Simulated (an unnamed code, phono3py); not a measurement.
# RbCl (Fm-3m): lattice thermal conductivity, part 2 of 3

How well does the lattice of RbCl conduct heat?

Experimental results on record:
- thermal conductivity 2.8 W/m/K near room temperature (given in “Combining the AFLOW GIBBS and Elastic Libraries to efficiently and robustly screen thermo-mechanical properties of solids”, 2017, arXiv:1611.05714)

unnamed code; DFT LDA, scalar-relativistic, plane waves, PAW.

So far. Step 2 (A first coarse run): The start is under -1.4 GPa at this level and looks like an insulator or semiconductor on this mesh. Step 4 (Tight relaxation): The residual pressure is 0.0038 GPa, small enough for phonons. The relaxed cell has a = 6.377 Å (conventional setting).

The database entry behind the starting cell differs from later determinations by our own check (about 0.5 % short), so it need not match the best structure at ambient conditions.

## Step 6: Third-order constants on small settings, k-mesh 6×6×6, q-mesh of the transport sums 11×11×11

A small supercell and a short cutoff cost little, and show how far such settings carry.

Contents of input.yaml:

```yaml
crystal:
  lattice:
    - [0.0, 3.1885406438, 3.1885406438]
    - [3.1885406438, 0.0, 3.1885406438]
    - [3.1885406438, 3.1885406438, 0.0]
  atoms:
    - { symbol: Rb, position: [0.0, 0.0, 0.0] }
    - { symbol: Cl, position: [0.5, 0.5, 0.5] }
kpoints:
  mp_grid: { grid: [6, 6, 6] }
hamiltonian:
  xc: lda
scf:
  occupations: { method: fixed }
output:
  eigenvalues: true
phonons:
  method: fd
  dielectric: true
  supercell: [2, 2, 2]
  temperatures: { t_max: 1000, t_step: 50 }
  qpath:
    path:
      - [[0.0, 0.0, 0.0], [0.5, 0.0, 0.5], [0.625, 0.25, 0.625]]
      - [[0.375, 0.375, 0.75], [0.0, 0.0, 0.0], [0.5, 0.5, 0.5], [0.5, 0.25, 0.75], [0.5, 0.0, 0.5]]
    npoints: 10
  third_order: { supercell: [2, 2, 2], pair_cutoff: 3.339 }
  lattice_thermal_conductivity:
    qmesh: [11, 11, 11]
    temperatures: [100.0, 150.0, 200.0, 300.0, 400.0, 500.0]
    isotope_mass_variance:
      - { species: Cl, variance: 0.0005827 }
      - { species: Rb, variance: 0.0001097 }
```

On the command line:

```
> dft run input.yaml --threads 8 --pin off --max-ram 16384MiB --backend cpu --events-out ev --progress --plain --runs-dir out
```

Numbers of over 12 decimals in the logs are rounded to 6 here.

Output:

```text
Warning: phonons.dielectric: true without phonons.rigid_motions: the static dielectric tensor ε⁰ will be withheld (ε∞, Z* and the rows of modes are given); for a crystal or a slab, whose only rigid motions are the translations, set phonons.rigid_motions: translations
[...]
Crystal: 16 atoms, lattice volume = 518.676 Å³
Basis set: ecut = 420 eV, 10081 PW (Γ)
Bands: 80, of which v1, the nominal top of the filled ones, is band 64 counted from 1 (63 counted from 0)
Symmetry: 384 space group operations
k-points: 4 of 27
[...]
SCF iter   1: F=—  HF=-33750.041130 eV  |F-HF|=—  |Δ(HF+E_count)|=         —  Δρ=2.96e-8  dr2=4.30e-12  ethr=1.00e-12  ⟨swp⟩=3.0  Hψ=795  notcnv=0
[...]
SCF iter   2: F=-33750.041130 eV  HF=-33750.041130 eV  |F-HF|=7.28e-12  |Δ(HF+E_count)|=    0.00e0  Δρ=1.30e-8  dr2=8.61e-13  ethr=1.00e-12  ⟨swp⟩=3.0  Hψ=844  notcnv=0
SCF 1 converged in 2 iterations: F = -33750.041130 eV  dr2 = 8.61e-13
[...]
Crystal: 2 atoms, lattice volume = 64.834 Å³
Basis set: ecut = 420 eV, 1243 PW (Γ), exchange–correlation on 64×64×64 points (8 copies of the dense FFT grid, shifted against one another)
Bands: 12, of which v1, the nominal top of the filled ones, is band 8 counted from 1 (7 counted from 0)
Symmetry: 48 space group operations
k-points: 30 of 216 (irreducible under 8 space group operations, time reversal used)
[...]
SCF iter   3: F=-4218.755142 eV  HF=-4218.755142 eV  |F-HF|=1.00e-11  |Δ(HF+E_count)|=  1.91e-11  Δρ=1.60e-7  dr2=1.28e-11  ethr=1.00e-12  ⟨swp⟩=1.0  Hψ=840  notcnv=0
SCF 2 converged in 3 iterations: F = -4218.755142 eV  dr2 = 1.28e-11
[...]
NSCF: frozen V_eff on 2 k-points
DFPT response loops at Γ: preconditioner auto → none (the input reference at scf.mixing.eps_inf says where Resta's filter doesn't serve); β = 0.50; Broyden in place of MSR1
Symmetry: 8 space group operations
k-points: 6 of 27 (time reversal used)
[...]
SCF iter   1: F=—  HF=-33750.041129 eV  |F-HF|=—  |Δ(HF+E_count)|=         —  Δρ=3.80e-5  dr2=1.54e-5  ethr=2.83e-9  ⟨swp⟩=3.3  Hψ=1923  notcnv=0  defer=50
eigensolver tolerance schedule calibrated: the retry pair's looser diagonalisation under-reported the residual by θ = 0.76 (0.13/decade); ethr = c·dr2/N_el runs at the constant in force after the calibration composes with the one it found (an armed cap, an earlier calibration), c = 6.2e-2
[...]
SCF iter   2: F=—  HF=-33750.041124 eV  |F-HF|=—  |Δ(HF+E_count)|=   4.95e-6  Δρ=1.31e-5  dr2=1.90e-6  ethr=2.83e-9  ⟨swp⟩=2.2  Hψ=703  notcnv=0  defer=50
[...]
SCF iter   7: F=-33750.041123 eV  HF=-33750.041123 eV  |F-HF|=7.28e-12  |Δ(HF+E_count)|=    0.00e0  Δρ=1.14e-8  dr2=7.95e-13  ethr=1.00e-12  ⟨swp⟩=6.0  Hψ=2087  notcnv=0
SCF 3 converged in 7 iterations: F = -33750.041123 eV  dr2 = 7.95e-13
[...]
SCF iter   6: F=-33750.041124 eV  HF=-33750.041124 eV  |F-HF|=7.28e-12  |Δ(HF+E_count)|=    0.00e0  Δρ=2.00e-8  dr2=2.59e-12  ethr=1.00e-12  ⟨swp⟩=6.0  Hψ=2169  notcnv=0
SCF 4 converged in 6 iterations: F = -33750.041124 eV  dr2 = 2.59e-12
[...]
Symmetry: 96 space group operations
k-points: 6 of 27
[...]
SCF iter   2: F=-33750.041130 eV  HF=-33750.041130 eV  |F-HF|=1.46e-11  |Δ(HF+E_count)|=   6.50e-6  Δρ=2.43e-8  dr2=4.25e-12  ethr=1.00e-12  ⟨swp⟩=5.3  Hψ=1975  notcnv=0
SCF 5 converged in 2 iterations: F = -33750.041130 eV  dr2 = 4.25e-12
Symmetry: 6 space group operations
[...]
SCF iter   7: F=-33750.040128 eV  HF=-33750.040128 eV  |F-HF|=7.28e-11  |Δ(HF+E_count)|=  1.46e-10  Δρ=1.29e-7  dr2=1.01e-10  ethr=1.00e-12  ⟨swp⟩=4.0  Hψ=1563  notcnv=0
SCF 6 converged in 7 iterations: F = -33750.040128 eV  dr2 = 1.01e-10
Symmetry: 2 space group operations
k-points: 10 of 27 (time reversal used)
[...]
SCF iter   7: F=-33750.037964 eV  HF=-33750.037964 eV  |F-HF|=5.09e-11  |Δ(HF+E_count)|=  7.13e-10  Δρ=1.94e-7  dr2=2.42e-10  ethr=1.00e-12  ⟨swp⟩=4.5  Hψ=2765  notcnv=0
SCF 7 converged in 7 iterations: F = -33750.037964 eV  dr2 = 2.42e-10
[...]
SCF 8 converged in 6 iterations: F = -33750.040283 eV  dr2 = 8.66e-10
Symmetry: 1 space group operations
k-points: 14 of 27 (time reversal used)
[...]
SCF 9 converged in 7 iterations: F = -33750.039238 eV  dr2 = 1.26e-10
[...]
SCF 10 converged in 7 iterations: F = -33750.039575 eV  dr2 = 1.23e-10
[...]
SCF 11 converged in 7 iterations: F = -33750.038781 eV  dr2 = 1.40e-10
[...]
SCF 12 converged in 7 iterations: F = -33750.039187 eV  dr2 = 1.26e-10
[...]
SCF 13 converged in 7 iterations: F = -33750.039606 eV  dr2 = 1.34e-10
[...]
SCF 14 converged in 7 iterations: F = -33750.039239 eV  dr2 = 1.28e-10
[...]
SCF 15 converged in 7 iterations: F = -33750.039181 eV  dr2 = 1.35e-10
[...]
SCF 16 converged in 7 iterations: F = -33750.038880 eV  dr2 = 1.44e-10
[...]
SCF 17 converged in 6 iterations: F = -33750.040214 eV  dr2 = 4.45e-10
[...]
SCF iter   7: F=-33750.038236 eV  HF=-33750.038236 eV  |F-HF|=2.18e-11  |Δ(HF+E_count)|=  7.79e-10  Δρ=1.33e-7  dr2=1.24e-10  ethr=1.00e-12  ⟨swp⟩=4.0  Hψ=2634  notcnv=0
SCF 18 converged in 7 iterations: F = -33750.038236 eV  dr2 = 1.24e-10
[...]
SCF iter   6: F=-33750.040356 eV  HF=-33750.040356 eV  |F-HF|=1.53e-10  |Δ(HF+E_count)|=  4.44e-10  Δρ=2.48e-7  dr2=3.57e-10  ethr=1.00e-12  ⟨swp⟩=5.0  Hψ=2993  notcnv=0
SCF 19 converged in 6 iterations: F = -33750.040356 eV  dr2 = 3.57e-10
[...]
SCF iter   7: F=-33750.039239 eV  HF=-33750.039239 eV  |F-HF|=4.37e-11  |Δ(HF+E_count)|=  1.96e-10  Δρ=1.40e-7  dr2=1.22e-10  ethr=1.00e-12  ⟨swp⟩=4.0  Hψ=3765  notcnv=0
SCF 20 converged in 7 iterations: F = -33750.039239 eV  dr2 = 1.22e-10
[...]
SCF iter   7: F=-33750.039607 eV  HF=-33750.039607 eV  |F-HF|=4.37e-11  |Δ(HF+E_count)|=  1.60e-10  Δρ=1.36e-7  dr2=1.22e-10  ethr=1.00e-12  ⟨swp⟩=4.0  Hψ=2678  notcnv=0
SCF 21 converged in 7 iterations: F = -33750.039607 eV  dr2 = 1.22e-10
[...]
SCF iter   7: F=-33750.038882 eV  HF=-33750.038882 eV  |F-HF|=5.82e-11  |Δ(HF+E_count)|=  1.89e-10  Δρ=1.46e-7  dr2=1.32e-10  ethr=1.00e-12  ⟨swp⟩=4.1  Hψ=2681  notcnv=0
SCF 22 converged in 7 iterations: F = -33750.038882 eV  dr2 = 1.32e-10
[...]
SCF iter   7: F=-33750.039180 eV  HF=-33750.039180 eV  |F-HF|=2.18e-11  |Δ(HF+E_count)|=  1.09e-10  Δρ=1.38e-7  dr2=1.22e-10  ethr=1.00e-12  ⟨swp⟩=4.0  Hψ=3752  notcnv=0
SCF 23 converged in 7 iterations: F = -33750.039180 eV  dr2 = 1.22e-10
[...]
SCF iter   7: F=-33750.039574 eV  HF=-33750.039574 eV  |F-HF|=7.28e-11  |Δ(HF+E_count)|=  5.09e-11  Δρ=1.43e-7  dr2=1.29e-10  ethr=1.00e-12  ⟨swp⟩=4.0  Hψ=2684  notcnv=0
SCF 24 converged in 7 iterations: F = -33750.039574 eV  dr2 = 1.29e-10
[...]
SCF iter   7: F=-33750.039239 eV  HF=-33750.039239 eV  |F-HF|=5.82e-11  |Δ(HF+E_count)|=  1.75e-10  Δρ=1.42e-7  dr2=1.28e-10  ethr=1.00e-12  ⟨swp⟩=4.0  Hψ=3761  notcnv=0
SCF 25 converged in 7 iterations: F = -33750.039239 eV  dr2 = 1.28e-10
[...]
SCF iter   7: F=-33750.039188 eV  HF=-33750.039188 eV  |F-HF|=5.09e-11  |Δ(HF+E_count)|=  1.09e-10  Δρ=1.41e-7  dr2=1.31e-10  ethr=1.00e-12  ⟨swp⟩=4.0  Hψ=3696  notcnv=0
SCF 26 converged in 7 iterations: F = -33750.039188 eV  dr2 = 1.31e-10
[...]
SCF iter   7: F=-33750.038779 eV  HF=-33750.038779 eV  |F-HF|=2.18e-11  |Δ(HF+E_count)|=  2.62e-10  Δρ=1.43e-7  dr2=1.33e-10  ethr=1.00e-12  ⟨swp⟩=4.0  Hψ=2675  notcnv=0
SCF 27 converged in 7 iterations: F = -33750.038779 eV  dr2 = 1.33e-10
SCF converged after 2 iterations
Free energy (F): -33750.041130 eV
[...]
Internal energy: -33750.041130 eV  (E = F + TS)
E sigma→0 (E₀):  -33750.041130 eV
Fermi energy:    1.391531 eV
[...]
--- Band table (eV) ---
  k-point 0: bands = [... 60 lower, 1.2993, 1.3915, 1.3915, 1.3915, 6.2410, 7.1441, 7.1441, 7.1441, ... 12 higher]
  k-point 1: bands = [... 60 lower, 1.2089, 1.2089, 1.2704, 1.2704, 6.9481, 7.6318, 7.6318, 7.6318, ... 12 higher]
  k-point 2: bands = [... 60 lower, 1.3038, 1.3038, 1.3483, 1.3483, 7.0448, 7.4841, 7.9475, 7.9475, ... 12 higher]
  k-point 3: bands = [... 60 lower, 1.2205, 1.2246, 1.2246, 1.2909, 7.7720, 8.0827, 8.0827, 8.2271, ... 12 higher]
--- Phonons: 2 displaced members + reference (amplitude 0.0025 Å, Σ member SCF iterations 13) ---
  symmetry images taken by strict's conditions (phonons.symmetry_images: auto; settled by no image being taken that strict refuses); asymmetry of the core-correction force 5.0e-15 eV/Å at the most on a site, 6.0e-14 eV/Å summed over every site of the supercell
  ASR residual: 5.114e-5 → 0.000e0 eV/Å²; symmetrization residual: 5.731e-5 eV/Å²
  largest component of a force at the reference: 5.6e-29 eV/Å
  ASR residual per site (eV/Å²): 5.11e-5 4.68e-5
  Γ frequencies (cm⁻¹): 0.00 0.00 0.00 131.79 131.79 131.79
  Unit cell's response to a homogeneous field, on a k mesh of 6×6×6: 1 representative field direction (Σ response iterations 7)
  ε∞ (high-frequency dielectric tensor):
        2.518557    -0.000000    -0.000000
        0.000000     2.518557    -0.000000
        0.000000     0.000000     2.518557
  ε⁰ (static dielectric tensor): not given — the deck does not say what the cell's rigid motions are, and on a molecule in a box or a wire the rigid rotations would enter the sum over the modes at Γ. For a crystal or a slab, whose only rigid motions are the translations, set phonons.rigid_motions: translations.
  Born effective charges Z* (e; rows j = field, columns β = displacement):
    site 0:
         1.15782   -0.00000   -0.00000
         0.00000    1.15782    0.00000
         0.00000   -0.00000    1.15782
    site 1:
        -1.15782    0.00000    0.00000
         0.00000   -1.15782   -0.00000
         0.00000    0.00000   -1.15782
  Z* charge neutrality: 2.157e-5 e pre-enforcement
  k-mesh period / interband length: 27.1 Å / 1.26 Å = 21.45 at k = (0.0000, 0.0000, 0.0000), direct gap 4.850 eV — 14 or more, which is no proof of convergence
  optical modes at Γ without the LO–TO term, one row a degenerate level:
      ω (cm⁻¹)  modes    IR ((D/Å)²/amu)
        131.79      3             3.7029
  optical modes at Γ + LO–TO along q̂ = [1.0000, 0.0000, 0.0000]:
      ω (cm⁻¹)  modes    IR ((D/Å)²/amu)
        131.79      2             2.4686
        183.00      1             1.2343
  optical modes at Γ + LO–TO along q̂ = [0.0000, 1.0000, 0.0000]:
      ω (cm⁻¹)  modes    IR ((D/Å)²/amu)
        131.79      2             2.4686
        183.00      1             1.2343
  optical modes at Γ + LO–TO along q̂ = [0.0000, 0.0000, 1.0000]:
      ω (cm⁻¹)  modes    IR ((D/Å)²/amu)
        131.79      2             2.4686
        183.00      1             1.2343
  density of states and harmonic sums: on the 18×18×18 q-mesh, interpolated from the force constants of a 2×2×2 supercell (with the dipole–dipole term)
  largest difference from the sums on the solved wave vectors: F 8.29e-2 eV, S 1.15e-4 and C_V 3.22e-5 eV/K
  zero-point energy: 0.037616 eV/cell   skipped modes (ω ≤ 0): 3   left out of the sums: 8.57e-5 of the cell's modes: C_V's classical limit lies that fraction below 3 k_B per atom; for a crystal, a wire or a layer, F and S can be off by more, and a phonons.interpolated_qmesh denser along its periods is the remedy for the sampling
--- Third-order force constants: 22 member SCFs in a 2×2×2 supercell (pair cutoff 3.339 Å, amplitude 0.03 Å, SCF threshold 1.00e-9 eV, Σ member SCF iterations 151) ---
[...]
38 force-constant blocks with the first atom in the home cell, fitted with 6 parameters over 4 symmetry orbits; no atom triplet left out
  sum-rule residual: 1.758e-1 → 1.110e-16 eV/Å³; symmetrization residual: 2.396e-3 eV/Å³; largest sum-rule correction relative to its orbit: 2.775e-2, on the orbit of the block of home site 0 with site 1 of cell (-1, -1, 0) and site 0 of cell (0, 0, 0), whose norm before the correction was 4.396e0 eV/Å³
--- Lattice thermal conductivity: 11×11×11 mesh (56 irreducible points), tetrahedron method ---
  three-phonon and isotope scattering only; four-phonon, boundary and, in a metal, phonon-electron scattering are left out
  each conductivity is what the modes' populations carry and what the coherences between them add
  conductivity (a third of the tensor's trace), W/(m K), in the relaxation-time approximation and from the full solution:
       T (K)   relaxation time   full solution  iterations             ending  least Ritz value
      100.00           17.5959         17.6979           7          converged          6.887e-1
      150.00           11.3054         11.4005           8          converged          6.593e-1
      200.00            8.3983          8.4833           8          converged          6.459e-1
      300.00            5.5898          5.6578           8          converged          6.314e-1
      400.00            4.2089          4.2650           8          converged          6.236e-1
      500.00            3.3853          3.4328           8          converged          6.188e-1
```

Elapsed: 2.2 min, on 8 threads of Intel Xeon at 2.70GHz, shared host; peak memory 1.9 GiB; 15 min of CPU time.

Numbers from this step:

```yaml
gamma_frequencies: 0, 0, 0, 131.8, 131.8, 131.8 cm⁻¹ (negative: imaginary)
lowest_frequency_on_the_path: 0 cm⁻¹
zero_point_energy: 0.03762 eV/cell
point_group: m-3m
highest_frequency: 183 cm⁻¹
debye_temperature_from_the_second_moment: 201 K
kappa_at_300_k_relaxation_time: 5.59 W/m/K
kappa_at_300_k_full_solution: 5.658 W/m/K
dipole_term: run
mean_free_path_at_half_of_kappa: 24.6 nm
share_of_kappa_above_the_three_lowest_branches: 0.04
third_order_blocks: 38
periodic_aliases_dropped: 0
largest_relative_sum_rule_correction: 0.02775
displaced_cells_third_order: 22
```

W/m/K. Kappa, by row:

| T (K) | RTA xx | RTA yy | RTA zz | full xx | full yy | full zz | coherence part xx | coherence part yy | coherence part zz | ending | iterations | least Ritz value |
| --- | --- | --- | --- | --- | --- | --- | --- | --- | --- | --- | --- | --- |
| 100 | 17.6 | 17.6 | 17.6 | 17.7 | 17.7 | 17.7 | 0.02349 | 0.02349 | 0.02349 | converged | 7 | 0.689 |
| 150 | 11.31 | 11.31 | 11.31 | 11.4 | 11.4 | 11.4 | 0.03154 | 0.03154 | 0.03154 | converged | 8 | 0.659 |
| 200 | 8.398 | 8.398 | 8.398 | 8.483 | 8.483 | 8.483 | 0.03727 | 0.03727 | 0.03727 | converged | 8 | 0.646 |
| 300 | 5.59 | 5.59 | 5.59 | 5.658 | 5.658 | 5.658 | 0.04607 | 0.04607 | 0.04607 | converged | 8 | 0.631 |
| 400 | 4.209 | 4.209 | 4.209 | 4.265 | 4.265 | 4.265 | 0.05313 | 0.05313 | 0.05313 | converged | 8 | 0.624 |
| 500 | 3.385 | 3.385 | 3.385 | 3.433 | 3.433 | 3.433 | 0.05917 | 0.05917 | 0.05917 | converged | 8 | 0.619 |

This rung gives 5.59 W/(m K) at 300 K by relaxation time, but with 16 atoms, 1 neighbour distance inside the cutoff and a 11×11×11 mesh it is a test, not the conductivity of the crystal.

(Continued in part 3 of 3.)

[Logs are printed without paths, hosts, clocks, repeated set-up lines and the standing remarks that a program may print on its own settings, such as how far it seeks lower states.]

[Hosts, paths, dates, database ids (printed as entryN), source tags and the programs' standing remarks are cut or masked in the printed files.]

[A step with changed settings may run another functional than the one named; its input shows which.]
